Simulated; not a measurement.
# Angle-resolved view of monolayer PrBrO, part 3 of 4

Wanted: the bands by layer, the work function or ionisation potential, and valence spectra of monolayer PrBrO. Spin–orbit coupling is left out of the bands unless a step names it.

DFT, LDA+U, plane-wave PAW, default files, scalar-relativistic (the session's first sound run).

So far, gap on the k-mesh (eV): step 2 (the crystal that the slab is cut from) 3.17.

In doubt: a part-filled 4f shell, where there is one, can sit in one of many states, so energies may not be the lowest and differences between runs may mislead; derivatives with an open 4f shell can jump between states, which bears on forces and vibrations.

**4. Layer-resolved bands, DOS and potential (continued)**

A(k,E), total, spin dn over k along the path and E. Zero: valence-band maximum.

Ten even steps from '_' (0.0 eV⁻¹) to '@' (6.6 eV⁻¹), each cell a mean:
```
______..::::::::::::::::::::::::::::::::::::::::::..________
..::::::__________________________________________..::::::..
..________________________________________________________..
____________________________________________________________
____________________________________________________________
____________________________________________________________
____________________________________________________________
____________________________________________________________
____________________________________________________________
______....::::--==++**%%%%%%**++====--::....________________
######**########**####++++++**######%%%%%%%%%%%%%%##****####
%%%%@@@@%%**++****==--::::::--==++++====++##%%%%%%@@@@@@%%%%
##**++====++==--::::..........::::--==**++====++++++++++**##
****####****++****++++========++****++**##%%%%%%%%%%%%##****
**++++++************##%%%%%%##********++==--::::::::::--++**
............::::----==========------::::::::::::::::::::....
____________________________________________......__________
____________________________________________________________
____________________________________________________________
____________________________________________________________
____________________________________________________________
____________________________________________________________
```
Columns: k along the path (Å⁻¹) from 0 to 2.43; rows upwards: E (eV) from -6.07 to 4.26.

A(k,E), top over k along the path and E. Zero: valence-band maximum.

Values in eV⁻¹, 12 rows by 16 columns, each cell a mean:
```
0.51 0.60 0.68 0.71 0.71 0.69 0.69 0.69 0.70 0.72 0.71 0.69 0.68 0.66 0.58 0.50
0.19 0.12 0.06 0.05 0.05 0.05 0.05 0.05 0.05 0.05 0.05 0.06 0.06 0.07 0.13 0.19
0.03 0.03 0.03 0.03 0.04 0.04 0.04 0.04 0.04 0.04 0.03 0.03 0.03 0.03 0.03 0.03
0.04 0.04 0.05 0.05 0.06 0.07 0.07 0.07 0.06 0.05 0.05 0.05 0.04 0.04 0.04 0.04
0.09 0.10 0.14 0.20 0.33 0.52 0.76 0.66 0.42 0.27 0.17 0.13 0.11 0.11 0.10 0.09
1.37 1.57 2.13 2.79 3.17 3.44 3.27 3.36 3.33 3.04 2.81 2.49 2.33 1.93 1.49 1.37
3.79 3.53 3.01 2.46 2.11 1.71 1.66 1.68 1.91 2.19 2.29 2.38 2.59 3.01 3.58 3.79
1.67 1.78 1.78 1.60 1.36 1.27 1.31 1.27 1.28 1.52 1.82 2.03 1.97 1.93 1.80 1.66
0.58 0.51 0.46 0.51 0.62 0.63 0.58 0.61 0.63 0.55 0.46 0.47 0.50 0.50 0.52 0.58
0.05 0.05 0.05 0.05 0.05 0.05 0.05 0.05 0.05 0.05 0.05 0.07 0.08 0.07 0.06 0.05
0.02 0.02 0.02 0.02 0.02 0.02 0.02 0.02 0.02 0.02 0.02 0.02 0.02 0.02 0.02 0.02
0.01 0.01 0.01 0.01 0.01 0.01 0.01 0.01 0.01 0.01 0.01 0.01 0.01 0.01 0.01 0.01
```
Columns: k along the path (Å⁻¹) from 0 to 2.43; rows upwards: E (eV) from -6.07 to 4.26.

A(k,E), middle over k along the path and E. Zero: valence-band maximum.

Values in eV⁻¹, 12 rows by 16 columns, each cell a mean:
```
2.9 3.4 3.7 3.4 3.2 3.3 3.4 3.4 3.3 3.3 3.4 3.5 3.6 3.7 3.3 2.9
1.3 0.7 0.3 0.2 0.2 0.2 0.2 0.2 0.2 0.2 0.2 0.2 0.3 0.3 0.8 1.3
0.1 0.1 0.1 0.1 0.1 0.1 0.1 0.1 0.1 0.1 0.1 0.1 0.1 0.1 0.1 0.1
0.1 0.1 0.1 0.1 0.1 0.1 0.1 0.1 0.1 0.1 0.1 0.1 0.1 0.1 0.1 0.1
0.2 0.2 0.2 0.3 0.5 0.6 0.7 0.6 0.5 0.4 0.3 0.2 0.2 0.2 0.2 0.2
3.3 3.1 2.9 2.8 2.5 2.3 2.3 2.3 2.4 2.7 2.9 3.0 3.1 3.1 3.2 3.3
4.5 4.4 4.0 3.4 2.6 2.4 2.4 2.4 2.4 2.8 3.7 4.1 4.5 4.5 4.5 4.6
6.2 6.3 6.3 6.2 6.0 5.4 5.1 5.3 5.8 6.4 6.6 6.6 6.4 6.4 6.3 6.1
1.8 1.8 2.2 3.1 4.0 4.7 5.1 4.9 4.3 3.4 2.3 1.8 1.6 1.6 1.6 1.7
0.1 0.1 0.2 0.2 0.2 0.2 0.2 0.2 0.2 0.2 0.2 0.2 0.3 0.2 0.2 0.1
0.1 0.1 0.1 0.1 0.1 0.1 0.1 0.1 0.1 0.1 0.1 0.1 0.1 0.1 0.1 0.1
0.0 0.0 0.0 0.0 0.0 0.0 0.0 0.0 0.0 0.0 0.0 0.0 0.0 0.0 0.0 0.0
```
Columns: k along the path (Å⁻¹) from 0 to 2.43; rows upwards: E (eV) from -6.07 to 4.26.

Peaks of A(k,E) at the labelled points: for each region the eleven nearest the zero at most, each over 6 % of that point's highest, and the highest may be left out; weight and spread sum the levels within three half widths or 0.3 eV, so near peaks share levels. Peaks of the spectral function, the first 40 of 76 rows:

```csv
point,weight on,E (eV),A (1/eV),weight near the peak,rms spread of levels (eV)
K,total,-2.67,10.88,5,0.134
K,total,-2.29,8.498,4,0.123
K,total,-1.91,13.98,6,0.12
K,total,-1.45,19.19,9,0.122
K,total,-1.25,14.63,10,0.137
K,total,-0.79,14.79,5,0.055
K,total,-0.45,5.244,3,0.132
K,total,3.27,4.289,2,0.087
K,total,3.41,4.377,2,0.087
K,total,4.19,9.285,6,0.114
K,top,-2.65,2.188,0.889,0.098
K,top,-1.89,2.607,1.085,0.125
K,top,-1.47,5.987,2.702,0.106
K,top,-1.25,5.226,3.384,0.138
K,top,-0.79,3.77,1.223,0.058
K,top,3.25,0.474,0.205,0.087
K,top,3.41,0.44,0.205,0.087
K,top,4.19,1.217,0.751,0.112
K,middle,-2.67,6.44,3.192,0.146
K,middle,-2.31,6.288,2.94,0.122
K,middle,-1.91,8.644,3.748,0.118
K,middle,-1.45,7.1,2.882,0.114
K,middle,-0.77,7.403,2.528,0.05
K,middle,-0.43,3.696,1.298,0.111
K,middle,3.27,3.295,1.57,0.087
K,middle,3.41,3.448,1.57,0.087
K,middle,4.19,6.581,4.331,0.114
Γ,total,-2.89,13.79,6,0.093
Γ,total,-2.75,11.69,8,0.163
Γ,total,-2.47,12.8,7,0.159
Γ,total,-2.01,5.762,3,0.211
Γ,total,-1.67,11.94,4,0.045
Γ,total,-1.25,5.721,2,0.068
Γ,total,-1.17,5.552,2,0.068
Γ,total,-0.29,16.9,10,0.163
Γ,total,4.19,12.17,8,0.151
Γ,top,-2.89,1.222,0.454,0.086
Γ,top,-2.49,1.57,0.792,0.153
Γ,top,-2.25,1.223,0.844,0.196
Γ,top,-2.01,1.523,0.719,0.192
```

The DOS has structure finer than the step of the table below, so its rows give means over 1 eV, whole bins alone (the curve runs from -20.0 to 4.06 eV). Peaks (eV: height): total -16.1: 9.60, -12.7: 12.6, -2.2: 14.2, -1.0: 13.8; Br 4p -1.0: 8.74; O 2p -2.2: 7.43, -0.6: 3.48; Pr 4f -1.5: 4.04; Pr 5d -12.7: 0.896, -2.2: 2.44, -1.0: 0.845, 3.8: 1.57.

* holds the states left over by the projection beside any projected weight of its own. The DOS by E, zero at the valence-band maximum; means over each step; 7 of 10 lines; values in states/eV/cell:

```csv
E (eV),total,Br 4p,O 2p,Pr 4f,Pr 5d,Br 4s,Pr 6p*
-19,0.00213,1.1e-5,0,1.5e-5,1.3e-4,1.4e-5,0
-18,3.30,0.0174,0.0246,0.0175,0.224,0.0185,0
-17,0.969,0.00428,0.0172,0.00482,0.0623,0.0177,0
-16,6.10,0.0343,0.149,0.00390,0.0735,0.0973,0
-15,2.02,0.00910,0.0343,0.00605,0.0437,0.0305,0
-14,2.90,0.00870,0.0135,0.0201,0.216,0.248,0
-13,4.50,0.00335,0.00831,0.0201,0.299,2.89,0
-12,0.208,1.1e-4,2.4e-4,9.4e-4,0.0102,0.133,2.7e-5
-11,0,0,0,0,0,0,0
-10,0,0,0,0,0,0,0
-9,0,0,0,0,0,0,0
-8,0,0,0,0,0,0,0
-7,0,0,0,0,0,0,0
-6,0,0,0,0,0,0,0
-5,0,0,0,0,0,0,0
-4,0.00764,0.00144,0.00338,1.8e-4,0.00207,0,1.0e-4
-3,4.17,0.584,2.18,0.250,0.940,0.0277,0.0649
-2,10.6,2.50,3.97,2.39,1.35,0.0334,0.198
-1,10.6,5.99,2.42,1.39,0.524,0.0297,0.167
0,2.60,1.37,0.807,0.297,0.0709,8.7e-4,0.0474
1,0,0,0,0,0,0,0
2,0,0,0,0,0,0,0
3,0.222,0.0103,0.0256,0.0327,0.150,1.8e-4,0.00304
```

Sums over each group's atoms; a table of it gives point samples, which can step over narrow peaks. The DOS of the group by E, zero at the valence-band maximum; 7 of 16 lines; values in states/eV:

```csv
E (eV),layer 1: Br 4p,other layers: Br 4p,layer 3: O 2p,inner group: O 2p,layer 2: Pr 4f,inner group: Pr 4f,layer 2: Pr 5d
-18,0.0131,0.0131,0.0181,0.0181,0.0121,0.0121,0.159
-16,0.0171,0.0171,0.0719,0.0719,0.00152,0.00152,0.0321
-14,0.00452,0.00452,0.00798,0.00798,0.0116,0.0116,0.127
-12,0,0,0,0,0,0,6.8e-6
-10,0,0,0,0,0,0,0
-8,0,0,0,0,0,0,0
-6,0,0,0,0,0,0,0
-4,0,0,0,0,0,0,0
-2,1.21,1.21,1.86,1.86,1.12,1.12,0.506
0,0.314,0.314,0.209,0.209,0.0849,0.0849,0.0182
2,0,0,0,0,0,0,0
4,0.0685,0.0685,0.0828,0.0828,1.39,1.39,0.497
```

This run's widths, added to any smearing of the DOS itself: Gaussian 0.45 eV, Lorentzian 0.2 eV. Intensity against binding energy, zero at the valence-band maximum; values in % of the maximum within 13 eV:

```csv
binding energy (eV),21.2 eV,100 eV,900 eV,1486.7 eV,5414.7 eV
-1,1.73,1.40,1.67,1.79,0.792
0,22.3,16.1,19.8,21.7,9.69
1,96.6,61.8,88.5,99.3,45.8
2,72.4,94.6,83.8,76.8,25.4
3,34.3,28.6,21.6,22.8,9.41
4,2.10,1.97,1.77,1.83,0.779
5,0.748,0.747,0.753,0.796,0.385
6,0.410,0.426,0.480,0.533,0.304
7,0.262,0.290,0.375,0.444,0.299
8,0.183,0.227,0.348,0.441,0.343
9,0.136,0.204,0.382,0.517,0.451
10,0.105,0.222,0.513,0.730,0.693
11,0.0832,0.340,0.936,1.38,1.40
12,-,1.65,5.08,7.68,8.21
13,-,14.2,44.2,67.1,72.3
14,-,12.5,33.3,46.8,41.0
15,-,4.26,19.8,31.5,32.9
16,-,10.1,70.4,118,131
17,-,3.82,14.1,21.4,20.9
18,-,14.0,40.7,58.1,51.5
19,-,0.623,1.96,2.88,2.68
20,-,0.187,0.612,0.913,0.875
```

Maxima picked by a test of local sharpness, so broad peaks and shoulders can be missing; peaks within 0.45 eV of a curve's cut are left out. Valence peaks, by row:

```csv
photon energy (eV),binding energy (eV),height (% of the maximum within 13 eV),main shell,its share (%)
21.2,2.219,76.71,O 2p,49.34
21.2,0.8695,100,Br 4p,73.22
100,17.92,14.68,O 2s,74.22
100,16.07,10.28,Pr 5p,78.8
100,13.77,14.05,O 2s,69.76
100,12.77,19.03,Br 4s,77.83
100,1.719,100,Pr 4f,75.43
900,17.92,42.4,Pr 5p,55.35
900,16.07,71.54,Pr 5p,96.11
900,13.77,38.27,Pr 5p,44.72
900,12.77,59.67,Br 4s,75.42
900,1.619,100,Pr 4f,63.65
1487,17.92,60.48,Pr 5p,65.76
1487,16.07,120.1,Pr 5p,97
1487,13.72,54.02,Pr 5p,53.77
1487,12.77,91.16,Br 4s,76.56
1487,0.9695,100,Br 4p,75.96
5415,17.92,53.39,Pr 5p,83.06
5415,16.07,132.7,Pr 5p,97.88
5415,13.72,47.94,Pr 5p,67.56
5415,12.77,100,Br 4s,80.9
5415,0.9195,46.86,Br 4p,90.57
```

From the valence-band maximum. Planar mean, electrostatic potential against z:

z (Å), planar mean, electrostatic potential (eV) and a bar from the least value:
```
      0.0        7.4 ##############################
      0.5        7.4 ##############################
      1.0        7.4 ##############################
      1.5        7.4 ##############################
      2.0        7.4 ##############################
      2.5        7.4 ##############################
      3.0        7.4 ##############################
      3.5        7.4 ##############################
      4.0        7.4 ##############################
      4.5        7.4 ##############################
      5.0        7.4 ##############################
      5.5        7.4 ##############################
      6.0        7.3 ##############################
      6.5        6.6 #############################
      7.0        2.9 ######################
      7.5       -4.3 ##########
      8.0       -4.5 #########
      8.5       -0.2 #################
      9.0       -4.5 #########
      9.5       -8.5 ###
     10.0       -9.8 
     10.5       -2.0 ##############
     11.0        2.9 ######################
     11.5       -2.6 #############
     12.0      -10.1 
     12.5       -8.3 ###
     13.0       -4.1 ##########
     13.5       -0.3 #################
     14.0       -4.8 #########
     14.5       -4.0 ##########
     15.0        3.4 #######################
     15.5        6.7 #############################
     16.0        7.3 ##############################
     16.5        7.4 ##############################
     17.0        7.4 ##############################
     17.5        7.4 ##############################
     18.0        7.4 ##############################
     18.5        7.4 ##############################
     19.0        7.4 ##############################
     19.5        7.4 ##############################
     20.0        7.4 ##############################
     20.5        7.4 ##############################
     21.0        7.4 ##############################
     21.5        7.4 ##############################
```

The intensity has structure finer than the step of the table below, so its rows give means over 1 eV, whole bins alone (the curve runs from -20.0 to 1.46 eV). Peaks (eV: height): Br K-beta valence -1.0: 100.0; Br K-beta valence, E along x -1.0: 98.4; Br K-beta valence, E along y -1.0: 98.9; Br K-beta valence, E along z -1.0: 103; Br L3-N1 -12.7: 99.8.

Shapes are the site's partial DOS without matrix elements, which overweights lines from ligand s bands. Intensity against emission energy less the core level's binding energy, zero at the valence-band maximum; means over each step; 7 of 9 lines; values in % of the unpolarised maximum:

```csv
emission energy less the core level's binding energy (eV),Br K-beta valence,"Br K-beta valence, E along x","Br K-beta valence, E along y","Br K-beta valence, E along z",Br L3-N1,O K,"O K, E along x"
-19,0.822,0.812,0.812,0.842,1.22,0.0406,0.0338
-18,1.05,1.03,1.03,1.09,2.20,0.426,0.316
-17,1.25,1.21,1.21,1.34,3.66,0.473,0.537
-16,1.45,1.42,1.42,1.52,6.63,2.37,2.21
-15,1.48,1.47,1.46,1.50,10.2,0.713,0.629
-14,1.50,1.49,1.49,1.51,26.8,0.275,0.299
-13,1.59,1.59,1.59,1.59,79.4,0.185,0.156
-12,1.77,1.77,1.77,1.78,43.2,0.0655,0.0622
-11,2.08,2.07,2.07,2.09,10.4,0.0568,0.0569
-10,2.54,2.53,2.53,2.55,4.30,0.0681,0.0688
-9,3.21,3.20,3.19,3.23,2.35,0.0872,0.0885
-8,4.21,4.19,4.19,4.23,1.49,0.118,0.120
-7,5.78,5.76,5.76,5.82,1.04,0.172,0.176
-6,8.45,8.42,8.42,8.53,0.797,0.276,0.286
-5,13.5,13.4,13.4,13.6,0.683,0.536,0.563
-4,24.2,24.1,24.1,24.5,0.793,1.96,2.11
-3,46.4,46.1,46.1,47.0,1.54,39.5,47.0
-2,78.9,78.3,78.3,80.0,1.80,65.0,59.6
-1,97.2,96.0,96.4,99.1,1.43,41.3,42.4
0,69.8,70.8,70.7,67.9,0.602,15.9,11.8
```

Sums over each group's atoms; left-over states aren't shared out by site. Site centres, by row:

```csv
group,element,shell,occupied states,centre of occupied part (eV),centre up to the window's top (eV)
layer 1,Br,4s,1.762,-12.71,-12.7
layer 1,Br,4p,5.259,-1.312,-1.271
layer 2,Pr,6s,0.3635,-8.96,-8.422
layer 2,Pr,5p,5.789,-15.8,-15.8
layer 2,Pr,5d,1.91,-5.239,-3.455
layer 2,Pr,4f,2.197,-1.799,-0.5725
layer 3,O,2s,1.657,-15.42,-15.38
layer 3,O,2p,4.817,-2.183,-2.077
inner group,O,2s,1.657,-15.42,-15.38
inner group,O,2p,4.817,-2.183,-2.077
inner group,Pr,6s,0.3635,-8.96,-8.422
inner group,Pr,5p,5.789,-15.8,-15.8
inner group,Pr,5d,1.91,-5.239,-3.455
inner group,Pr,4f,2.197,-1.799,-0.5725
other layers,Br,4s,1.762,-12.71,-12.7
other layers,Br,4p,5.259,-1.312,-1.271
```

The spectra weight each projected shell by its atomic cross section (Dirac–Hartree–Slater) and angular factor, for unpolarised light with the analyser at 60° from the beam. Broadening, on top of any smearing of the DOS itself: a Gaussian of 0.45 eV and a Lorentzian of 0.2 eV plus 0 times the binding energy (full widths), Fermi edge at 20 K. Each atom is damped by exp[−depth/(λ cos θ)], θ = 60° from the normal, λ from the universal curve. Curves are cut 10 eV under the photon energy, above any shell that the free atom's threshold puts out of reach, or at the lower edge of the window: 11.2 eV at 21.2 eV, 20.1 eV at 100 eV, 20.1 eV at 900 eV, 20.1 eV at 1486.7 eV and 20.1 eV at 5414.7 eV. A star in tables and legends marks shells that hold the states left over by the projection (0.3 % of the filled ones), a stand-in for orbitals that the files don't project on. Dipole terms alone, which is rough above 3 keV; no background, satellites or final-state effects.

How the area divides among the shells (%):

```csv
shell,21.2 eV,100 eV,900 eV,1486.7 eV,5414.7 eV
Br 4s,0.0,5.0,9.1,10.9,16.2
Br 4p,54.0,5.9,21.2,22.1,15.6
Pr 5p,0.0,6.2,31.9,42.0,59.9
Pr 5d,10.2,0.4,4.5,4.6,2.5
Pr 4f,2.8,43.1,21.7,11.4,1.3
O 2s,0.0,9.7,8.8,7.3,3.9
O 2p,33.0,29.6,2.6,1.3,0.2
```

Cross sections used, in Mb an electron:

```csv
shell,21.2 eV,100 eV,900 eV,1486.7 eV,5414.7 eV
Br 4s,-,0.072,0.0031,0.0013,9.5e-5
Br 4p,3.2,0.032,0.0024,8.7e-4,3.2e-5
Pr 5p,-,0.050,0.0036,0.0016,1.1e-4
Pr 5d,2.7,0.0097,0.0016,5.3e-4,1.4e-5
Pr 4f,0.48,0.89,0.0066,0.0012,6.7e-6
O 2s,-,0.26,0.0034,9.4e-4,2.4e-5
O 2p,2.7,0.29,3.7e-4,6.3e-5,4.6e-7
```

Regions along c: top from 12.6 to 18.3 Å, middle from 9.4 to 12.6 Å. The top region's edge passes close to a layer, so the weights are only a guide.

The largest force component on a free atom is 0.089 eV/Å. The relaxation held a dispersion term that this run leaves out, so the two needn't agree; the term doesn't enter the levels.

The run (SCF, states at listed k-points, fields at the nuclei and DOS, LDA+U, spin-polarised, PrBrO, 6 atoms, k-mesh 6×6×1, cutoff 420 eV) took 81 s on 4 threads of Arm Neoverse V2, shared host.

[end of part 3 of 4]

[Logs are printed without paths, hosts, clocks, repeated set-up lines and the standing remarks that a program may print on its own settings, such as how far it seeks lower states.]

[Hosts, paths, dates, database ids (printed as entryN), source tags and the programs' standing remarks are cut or masked in the printed files.]

[Maps of the electrostatic potential energy from the program leave out the sawtooth potential of an applied field or a dipole correction, so their vacuum need not be flat; work functions include it.]
